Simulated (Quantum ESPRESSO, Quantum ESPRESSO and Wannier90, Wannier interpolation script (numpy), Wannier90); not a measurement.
**Strain and the Hall conductivities of CoSi2**

Aim: follow the Hall conductivities of CoSi2 as the cell is strained.

Calculated with Quantum ESPRESSO and Wannier90; PBE, plane waves, spinors with spin–orbit coupling; Wannier interpolation.

The database entry behind the starting cell differs from later determinations by our own check (0.1 to 0.3 % short, probably kX units), so it need not match the best structure at ambient conditions.

## Step 1: The starting structure

Symmetry: Fm-3m, No. 225, cubic system. The conventional cell has a = 5.356 Å, b = 5.356 Å, c = 5.356 Å, α = 90.00°, β = 90.00°, γ = 90.00°. Co has 8 Si at 2.32 Å nearest. Si has 4 Co at 2.32 Å nearest. Farther neighbours are not listed.

The cell is taken from the Crystallography Open Database. 

## Step 2: The state with spin–orbit coupling, Quantum ESPRESSO

A spin Hall current needs spin–orbit coupling here, so the states are spinors from the start. The run fixes the density and the energy scale for the windows of the Wannier step.

scf.in reads:

```
&control
  calculation = 'scf', prefix = 'w', outdir = './tmp', pseudo_dir = './pseudo'
/
&system
  ibrav = 0, nat = 3, ntyp = 2
  ecutwfc = 82
  occupations = 'smearing', smearing = 'fd', degauss = 0.003675
  nbnd = 45
  noncolin = .true., lspinorb = .true.
/
&electrons
  conv_thr = 1e-09, mixing_beta = 0.4, mixing_mode = 'plain', electron_maxstep = 100
/
CELL_PARAMETERS angstrom
 0.00000000 2.67800000 2.67800000
 2.67800000 0.00000000 2.67800000
 2.67800000 2.67800000 0.00000000
ATOMIC_SPECIES
 Co 1.0 Co.upf
 Si 1.0 Si.upf
ATOMIC_POSITIONS crystal
 Co 0.00000000 0.00000000 0.00000000
 Si 0.25000000 0.25000000 0.25000000
 Si 0.75000000 0.75000000 0.75000000
K_POINTS automatic
 7 7 7 0 0 0
```

Started as:

```sh
$ OMP_NUM_THREADS=1 mpirun -n 4 pw.x -nk 4 -in scf.in > scf.out
```

What it wrote:

```text
[excerpt: banner, timings and solver notes left out]
Program PWSCF v.7.5 starts
     bravais-lattice index     =            0
     lattice parameter (alat)  =       7.1569  a.u.
     unit-cell volume          =     259.2139 (a.u.)^3
     number of atoms/cell      =            3
     number of atomic types    =            2
     number of electrons       =        25.00
     number of Kohn-Sham states=           45
[...]
Called by electrons:
     Called by c_bands:
     Called by *egterg:
     Called by h_psi:
                                        0.00s GPU  (     200 calls)
     General routines
     Parallel routines
=------------------------------------------------------------------------------=
   JOB DONE.
=------------------------------------------------------------------------------=
=------------------------------------------------------------------------------=
   JOB DONE.
=------------------------------------------------------------------------------=
[key lines of the parts left out:]
!    total energy              =    -323.05725413 Ry
the Fermi energy is    13.0541 ev
convergence has been achieved in  11 iterations
```

Run time: 24 s. Hardware: 4 MPI ranks of Intel Xeon Platinum 8559C (Emerald Rapids), shared host; 96 s of CPU time.

Numbers from this step:

```
Fermi energy : 13.05 eV
```

The run, held to time reversal, converged; its Fermi energy lies at 13.05 eV on this program's zero.

## Step 3: States on the Wannier mesh

This interface needs every point of a uniform mesh, without symmetry, and many empty states for the outer window.

nscf.in reads:

```
&control
  calculation = 'nscf', prefix = 'w', outdir = './tmp', pseudo_dir = './pseudo', verbosity = 'low'
/
&system
  ibrav = 0, nat = 3, ntyp = 2
  ecutwfc = 82
  occupations = 'smearing', smearing = 'fd', degauss = 0.003675
  nbnd = 78
  noncolin = .true., lspinorb = .true.
  nosym = .true., noinv = .true.
/
&electrons
  conv_thr = 1e-09, mixing_beta = 0.4, mixing_mode = 'plain', electron_maxstep = 100, diago_full_acc = .true.
/
CELL_PARAMETERS angstrom
 0.00000000 2.67800000 2.67800000
 2.67800000 0.00000000 2.67800000
 2.67800000 2.67800000 0.00000000
ATOMIC_SPECIES
 Co 1.0 Co.upf
 Si 1.0 Si.upf
ATOMIC_POSITIONS crystal
 Co 0.00000000 0.00000000 0.00000000
 Si 0.25000000 0.25000000 0.25000000
 Si 0.75000000 0.75000000 0.75000000
K_POINTS crystal
125
 0.0000000000 0.0000000000 0.0000000000 0.00800000
 0.0000000000 0.0000000000 0.2000000000 0.00800000
 0.0000000000 0.0000000000 0.4000000000 0.00800000
 ... (the rest of the uniform mesh)
```

Started as:

```sh
$ OMP_NUM_THREADS=1 mpirun -n 4 pw.x -nk 4 -in nscf.in > nscf.out
```

What it wrote:

```text
[excerpt: banner, timings and solver notes left out]
[banner, memory and clock lines left out]
     bravais-lattice index     =            0
     lattice parameter (alat)  =       7.1569  a.u.
     unit-cell volume          =     259.2139 (a.u.)^3
     number of atoms/cell      =            3
     number of atomic types    =            2
     number of electrons       =        25.00
     number of Kohn-Sham states=           78
     kinetic-energy cutoff     =      82.0000  Ry
     charge density cutoff     =     328.0000  Ry
[...]
Dense  grid:    26133 G-vectors     FFT dimensions: (  45,  45,  45)
     The potential is recalculated from file :
     ./tmp/w.save/charge-density
     Starting wfcs are   36 randomized atomic wfcs +   42 random wfcs
     Band Structure Calculation
     End of band structure calculation
     Number of k-points >= 100: set verbosity='high' to print the bands.
     the Fermi energy is    12.9113 ev
     (compare with:    13.0541 eV, computed in scf)
     XML data file, pseudopotentials, collected wavefunctions
                                        0.00s GPU  (    1249 calls)
                                        0.00s GPU  (    1249 calls)
```

Elapsed: 3 min, on 4 MPI ranks.

## Step 4: Overlaps, projections and spin matrices

Overlaps between neighbouring points give spreads and the position operator; the spin matrices serve the spin current.

pw2wan.in reads:

```
&inputpp
  outdir = './tmp', prefix = 'w', seedname = 'w'
  write_mmn = .true., write_amn = .true., write_spn = .true., spn_formatted = .true.
/
```

Started as:

```sh
$ OMP_NUM_THREADS=1 mpirun -n 4 pw2wannier90.x -in pw2wan.in > pw2wannier90.out
```

What it wrote:

```text
[excerpt: banner, timings and solver notes left out]
[banner, memory and clock lines left out]
     Reading nscf_save data
     ./tmp/w.save/
     IMPORTANT: XC functional enforced from input :
     Exchange-correlation= PBE
                           (   1   4   3   4   0   0   0)
     Any further DFT definition will be discarded
     Please, verify this is what you really want
     Reading collected, re-writing distributed wavefunctions
      Spin CASE ( non-collinear )
  Wannier mode is: standalone
  -----------------
  *** Reading nnkp
  -----------------
[...]
0.000000    0.000000    0.000000  1  1  1    1.000000
[... cut ...]
  *** Compute  A projections
  Number of local k points =      125
  AMN calculated
  ---------------
  *** Compute  M
  ---------------
  Number of local k points =      125
  MMN calculated
  ------------------
  *** Compute  Spin
  ------------------
  Number of local k points =      125
  SPIN calculated
  *** Orbital terms are not computed
  *** SHC terms are not computed
  ----------------
  *** Write bands
  ----------------
  *** Plot info is not printed
  *** Parity info is not printed
  ------------
  *** Stop pp
  ------------
     Internal routines:
     Internal routines:
```

Elapsed: 43 s, on 4 MPI ranks; 2.9 min of CPU time.

## Step 5: Wannier90

The subspace is chosen for smoothness across the zone with the frozen states kept; with no localisation steps the functions are the projections of the trial orbitals on that subspace.

w.win reads:

```
num_wann = 34
num_bands = 70
exclude_bands = 1-8
dis_win_max = 45.91
dis_froz_max = 16.05
dis_num_iter = 100
dis_conv_tol = 1e-7
dis_mix_ratio = 0.8
num_iter = 0
conv_tol = 1e-6
conv_window = 4
num_print_cycles = 50
guiding_centres = true
spinors = true
spn_formatted = true
write_u_matrices = true
begin projections
f=0.000000,0.000000,0.000000:s;p;d
f=0.250000,0.250000,0.250000:s;p
f=0.750000,0.750000,0.750000:s;p
end projections
begin unit_cell_cart
ang
 0.00000000 2.67800000 2.67800000
 2.67800000 0.00000000 2.67800000
 2.67800000 2.67800000 0.00000000
end unit_cell_cart
begin atoms_frac
Co 0.00000000 0.00000000 0.00000000
Si 0.25000000 0.25000000 0.25000000
Si 0.75000000 0.75000000 0.75000000
end atoms_frac
mp_grid = 5 5 5
begin kpoints
 0.0000000000 0.0000000000 0.0000000000
 0.0000000000 0.0000000000 0.2000000000
 0.0000000000 0.0000000000 0.4000000000
 ... (the rest of the uniform mesh)
end kpoints
```

Started as:

```sh
$ OMP_NUM_THREADS=1 mpirun -n 4 wannier90.x w > wannier90.out
```

What it wrote:

```text
[excerpt: banners, tables of k-points and intermediate centres left out]
                                    SYSTEM
                                    ------
                              Lattice Vectors (Ang)
                    a_1     0.000000   2.678000   2.678000
                    a_2     2.678000   0.000000   2.678000
                    a_3     2.678000   2.678000   0.000000
                   Unit Cell Volume:      38.41154  (Ang^3)
                        Reciprocal-Space Vectors (Ang^-1)
                    b_1    -1.173112   1.173112   1.173112
[...]
 All done: wannier90 exiting
```

Wannier90's subspace iteration was stopped at its cap, which is common practice; the check of the interpolation is the first test of the model.

This step gave:

```yaml
gauge_invariant_spread: 27.36 Å²
diagonal_spread: 0.02013 Å²
off_diagonal_spread: 26.17 Å²
total_spread: 53.54 Å²
```

Interpolated by postw90 (geninterp) along a path through the zone, the model misses the run's bands near the Fermi energy by 28 meV r.m.s. (134 meV at most).

## Step 6: Interpolation on dense meshes

Now the model is summed over the zone. Several meshes show the convergence; the finer ones use the symmetry of the state to skip equivalent points.

A script takes Wannier90's subspace and gauge as they are, with no iterations of its own, and reads the exact spin matrices. Pairs of states closer than 0.02 eV are damped in the spin and orbital sums (the key broadening serves the optics alone). Meshes are rounded to multiples of the Wannier mesh, and the results are averaged over the point group, which imposes its zeros and equalities. The key l_leaves_out drops the listed p shells from the orbital operator. 

berry.in reads:

```
seed = w
model = wannier90
reduce_mesh = true
fermi_energy = 13.05409
temperature = 300
threads = 4
electrons = 17
meshes = 25 25 25  55 55 55  80 80 80
outer_window = -0.3 45.91
frozen_window = -0.3 16.05
l_leaves_out = 2  # p shells of the metals
broadening = 0.2
```

Started as:

```sh
$ python berry.py berry.in
```

What it wrote:

```text
Wannier interpolation of Berry-phase quantities

 bands 70, functions 34, k-points 125 (5 5 5), neighbours 8
 states in the outer window: 64 to 68; frozen: 14 to 22
 subspace: Omega_I = 27.3555 A^2 [...]; least singular value of the projections 2.68e-01; [...]; share on the trial orbitals 0.8917
 total spread 53.5442 A^2
   n      centre (A)                     spread (A^2)
   1    0.0000    0.0000    0.0000     2.7388
   2    0.0000    0.0000    0.0000     2.7388
   3    0.0000    0.0000    0.0000     2.5479
   4    0.0000    0.0000    0.0000     2.5479
   5    0.0000    0.0000    0.0000     2.5479
   6    0.0000    0.0000    0.0000     2.5479
[...]
sums are averaged over 96 operations of the point group (48 with time reversal)
 Fermi level of the model for 17 electrons at 300 K: 12.9811 eV (-73 meV from the typed one)
 model ready after 6 s

 anomalous Hall conductivity at the Fermi level (S/cm)
   mesh            T = 0: yz          zx          xy    |  T: yz          zx          xy       seconds   points summed
   25   25   25          0.0         0.0         0.0  |         0.0         0.0         0.0      11.3     15625
   55   55   55          0.0         0.0         0.0  |         0.0         0.0         0.0       4.7      7000
   80   80   80          0.0         0.0         0.0  |         0.0         0.0         0.0      11.9     18125
 mesh 25 25 25: spin Hall z:xy x:yz y:zx      44.1      44.1      44.1; orbital     558.4     558.4     558.4; Nernst   0.000   0.000   0.000
 mesh 55 55 55: spin Hall z:xy x:yz y:zx      31.8      31.8      31.8; orbital     559.5     559.5     559.5; Nernst   0.000   0.000   0.000
 mesh 80 80 80: spin Hall z:xy x:yz y:zx      34.4      34.4      34.4; orbital     558.5     558.5     558.5; Nernst   0.000   0.000   0.000
 largest part removed by the averaging on the shifted mesh 25 25 25 (noise of model and mesh): ahc 0, shc 10, ohc 53

 at the Fermi level, T = 300 K: states below 17.000, density of states 1.087 /eV a cell
[...]
plasma energies xx yy zz (eV):    6.225    6.225    6.225
[...]
spin Hall conductivity ((hbar/e) S/cm); rows current, columns field
   x         0.0        0.0        0.0
             0.0        0.0       34.4
             0.0      -34.4        0.0
   y         0.0        0.0      -34.4
             0.0        0.0        0.0
            34.4        0.0        0.0
   z         0.0       34.4        0.0
           -34.4        0.0        0.0
             0.0        0.0        0.0
 orbital (atom-centred) Hall conductivity ((hbar/e) S/cm); rows current, columns field
   x         0.0        0.0        0.0
             0.0        0.0      558.5
             0.0     -558.5        0.0
   y         0.0        0.0     -558.5
             0.0        0.0        0.0
           558.5        0.0        0.0
   z         0.0      558.5        0.0
          -558.5        0.0        0.0
             0.0        0.0        0.0
[...]
done after 34 s
```

Run time: 34 s. Hardware: 4 threads; peak memory 0.54 GiB; 2 min of CPU time.

Counting electrons on the dense mesh moves the Fermi energy by -73 meV from the typed one; the mesh and smearing of the self-consistent run and the miss of the model all enter. All sums of the script use the moved value.

The model follows the run's bands within 1.5 eV of the Fermi energy to 28 meV r.m.s. and 134 meV at worst, inside the 50 and 400 meV that were set as limits.

On the meshes from coarse to fine the spin Hall component z:xy at 300 K reads 44, 32 and 34 (hbar/e) S/cm. The last step changes it by about 8 %.

T = 300 K, mesh [80, 80, 80]. Spin Hall conductivity, z:xy = x:yz = y:zx against shift of the Fermi energy, zero at the neutral filling:

shift of the Fermi energy (eV), spin Hall conductivity, z:xy = x:yz = y:zx ((hbar/e) S/cm) and a bar:
```
    -1.50        528 ##########
    -1.40       1352 #########################
    -1.35       1588 ##############################
    -1.25       1121 #####################
    -1.20        842 ################
    -1.10        593 ###########
    -1.00        530 ##########
    -0.95        517 ##########
    -0.85        487 #########
    -0.75        438 ########
    -0.70        410 #######
    -0.60        332 ######
    -0.55        287 #####
    -0.45        189 ###
    -0.35         70 #
    -0.30         53 #
    -0.20         38 
    -0.10         36 
    -0.05         35 
     0.00         34 
     0.05         34 
     0.10         35 
     0.20         35 
     0.30         38 
     0.35         40 
     0.45         50 #
     0.55         78 #
     0.60        102 ##
     0.70        135 ##
     0.75        177 ###
     0.85         89 #
     0.95         58 #
     1.00         47 #
     1.10         46 #
     1.20         36 
     1.25         46 #
     1.35         64 #
     1.40         45 
     1.50         20
```

## Step 7: The state with spin–orbit coupling, Quantum ESPRESSO

The cell is changed (volume strain -0.060, counted from the unstrained cell), and the chain is run anew.

The cell differs from the one that the last finished run ended in (a 3.787 → 3.710 Å, b 3.787 → 3.710 Å, c 3.787 → 3.710 Å).

Edit scf.in of step 2 so:

```diff
@@ -14,5 +14,5 @@
 CELL_PARAMETERS angstrom
- 0.00000000 2.67800000 2.67800000
- 2.67800000 0.00000000 2.67800000
- 2.67800000 2.67800000 0.00000000
+ 0.00000000 2.62333160 2.62333160
+ 2.62333160 0.00000000 2.62333160
+ 2.62333160 2.62333160 0.00000000
 ATOMIC_SPECIES
```

Started as:

```sh
$ OMP_NUM_THREADS=1 mpirun -n 4 pw.x -nk 4 -in scf.in > scf.out
```

What it wrote:

```text
[excerpt: banner, timings and solver notes left out]
[banner, memory and clock lines left out]
     bravais-lattice index     =            0
     lattice parameter (alat)  =       7.0108  a.u.
     unit-cell volume          =     243.6611 (a.u.)^3
     number of atoms/cell      =            3
     number of atomic types    =            2
     number of electrons       =        25.00
     number of Kohn-Sham states=           45
[...]
The total energy is F=E-TS. E is the sum of the following terms:
     one-electron contribution =    -202.86882215 Ry
     hartree contribution      =     116.45455080 Ry
     xc contribution           =     -62.67858561 Ry
     ewald contribution        =    -173.95674409 Ry
     convergence has been achieved in  11 iterations
     XML data file, charge density, pseudopotentials, collected wavefunctions
                                        0.00s GPU  (     198 calls)
                                        0.00s GPU  (     198 calls)
[key lines of the parts left out:]
!    total energy              =    -323.05022493 Ry
the Fermi energy is    14.0977 ev
```

The job ended after 23 s (4 MPI ranks).

Read from the output:

```yaml
fermi_energy: 14.10 eV
```

The run, held to time reversal, converged; its Fermi energy lies at 14.10 eV on this program's zero.

## Step 8: Wannier90

Wannier90 is run for this member, with no localisation steps.

Edit w.win of step 5 so:

```diff
@@ -3,4 +3,4 @@
 exclude_bands = 1-8
-dis_win_max = 45.91
-dis_froz_max = 16.05
+dis_win_max = 48.18
+dis_froz_max = 17.1
 dis_num_iter = 100
@@ -23,5 +23,5 @@
 ang
- 0.00000000 2.67800000 2.67800000
- 2.67800000 0.00000000 2.67800000
- 2.67800000 2.67800000 0.00000000
+ 0.00000000 2.62333160 2.62333160
+ 2.62333160 0.00000000 2.62333160
+ 2.62333160 2.62333160 0.00000000
 end unit_cell_cart
```

Started as:

```sh
$ OMP_NUM_THREADS=1 mpirun -n 4 wannier90.x w > wannier90.out
```

What it wrote:

```text
[excerpt: banners, tables of k-points and intermediate centres left out]
                                    SYSTEM
                                    ------
                              Lattice Vectors (Ang)
                    a_1     0.000000   2.623332   2.623332
                    a_2     2.623332   0.000000   2.623332
                    a_3     2.623332   2.623332   0.000000
                   Unit Cell Volume:      36.10685  (Ang^3)
                        Reciprocal-Space Vectors (Ang^-1)
                    b_1    -1.197558   1.197558   1.197558
[...]
 All done: wannier90 exiting
```

Wannier90's subspace iteration was stopped at its cap, which is common practice; the check of the interpolation is the first test of the model.

Numbers from this step:

```
gauge-invariant spread : 25.92 Å²
diagonal spread        : 0.01800 Å²
off-diagonal spread    : 26.77 Å²
total spread           : 52.71 Å²
```

Interpolated by postw90 (geninterp) along a path through the zone, the model misses the run's bands near the Fermi energy by 36 meV r.m.s. (159 meV at most).

(Part 1 of 2 ends here.)

[Logs and program files are shortened in this print: banners, set-up blocks, solver, clock and traceback lines can be left out without a mark of their own.]

[Logs are printed without paths, hosts, clocks, repeated set-up lines and the standing remarks that a program may print on its own settings, such as how far it seeks lower states.]

[Hosts, paths, dates, database ids (printed as entryN), source tags and the programs' standing remarks are cut or masked in the printed files.]

[Where a cell is said to come from a database of computed structures, the database is the Materials Project.]

[Lattice constants of own cells that a recipe calls measured were typed without a cited source.]
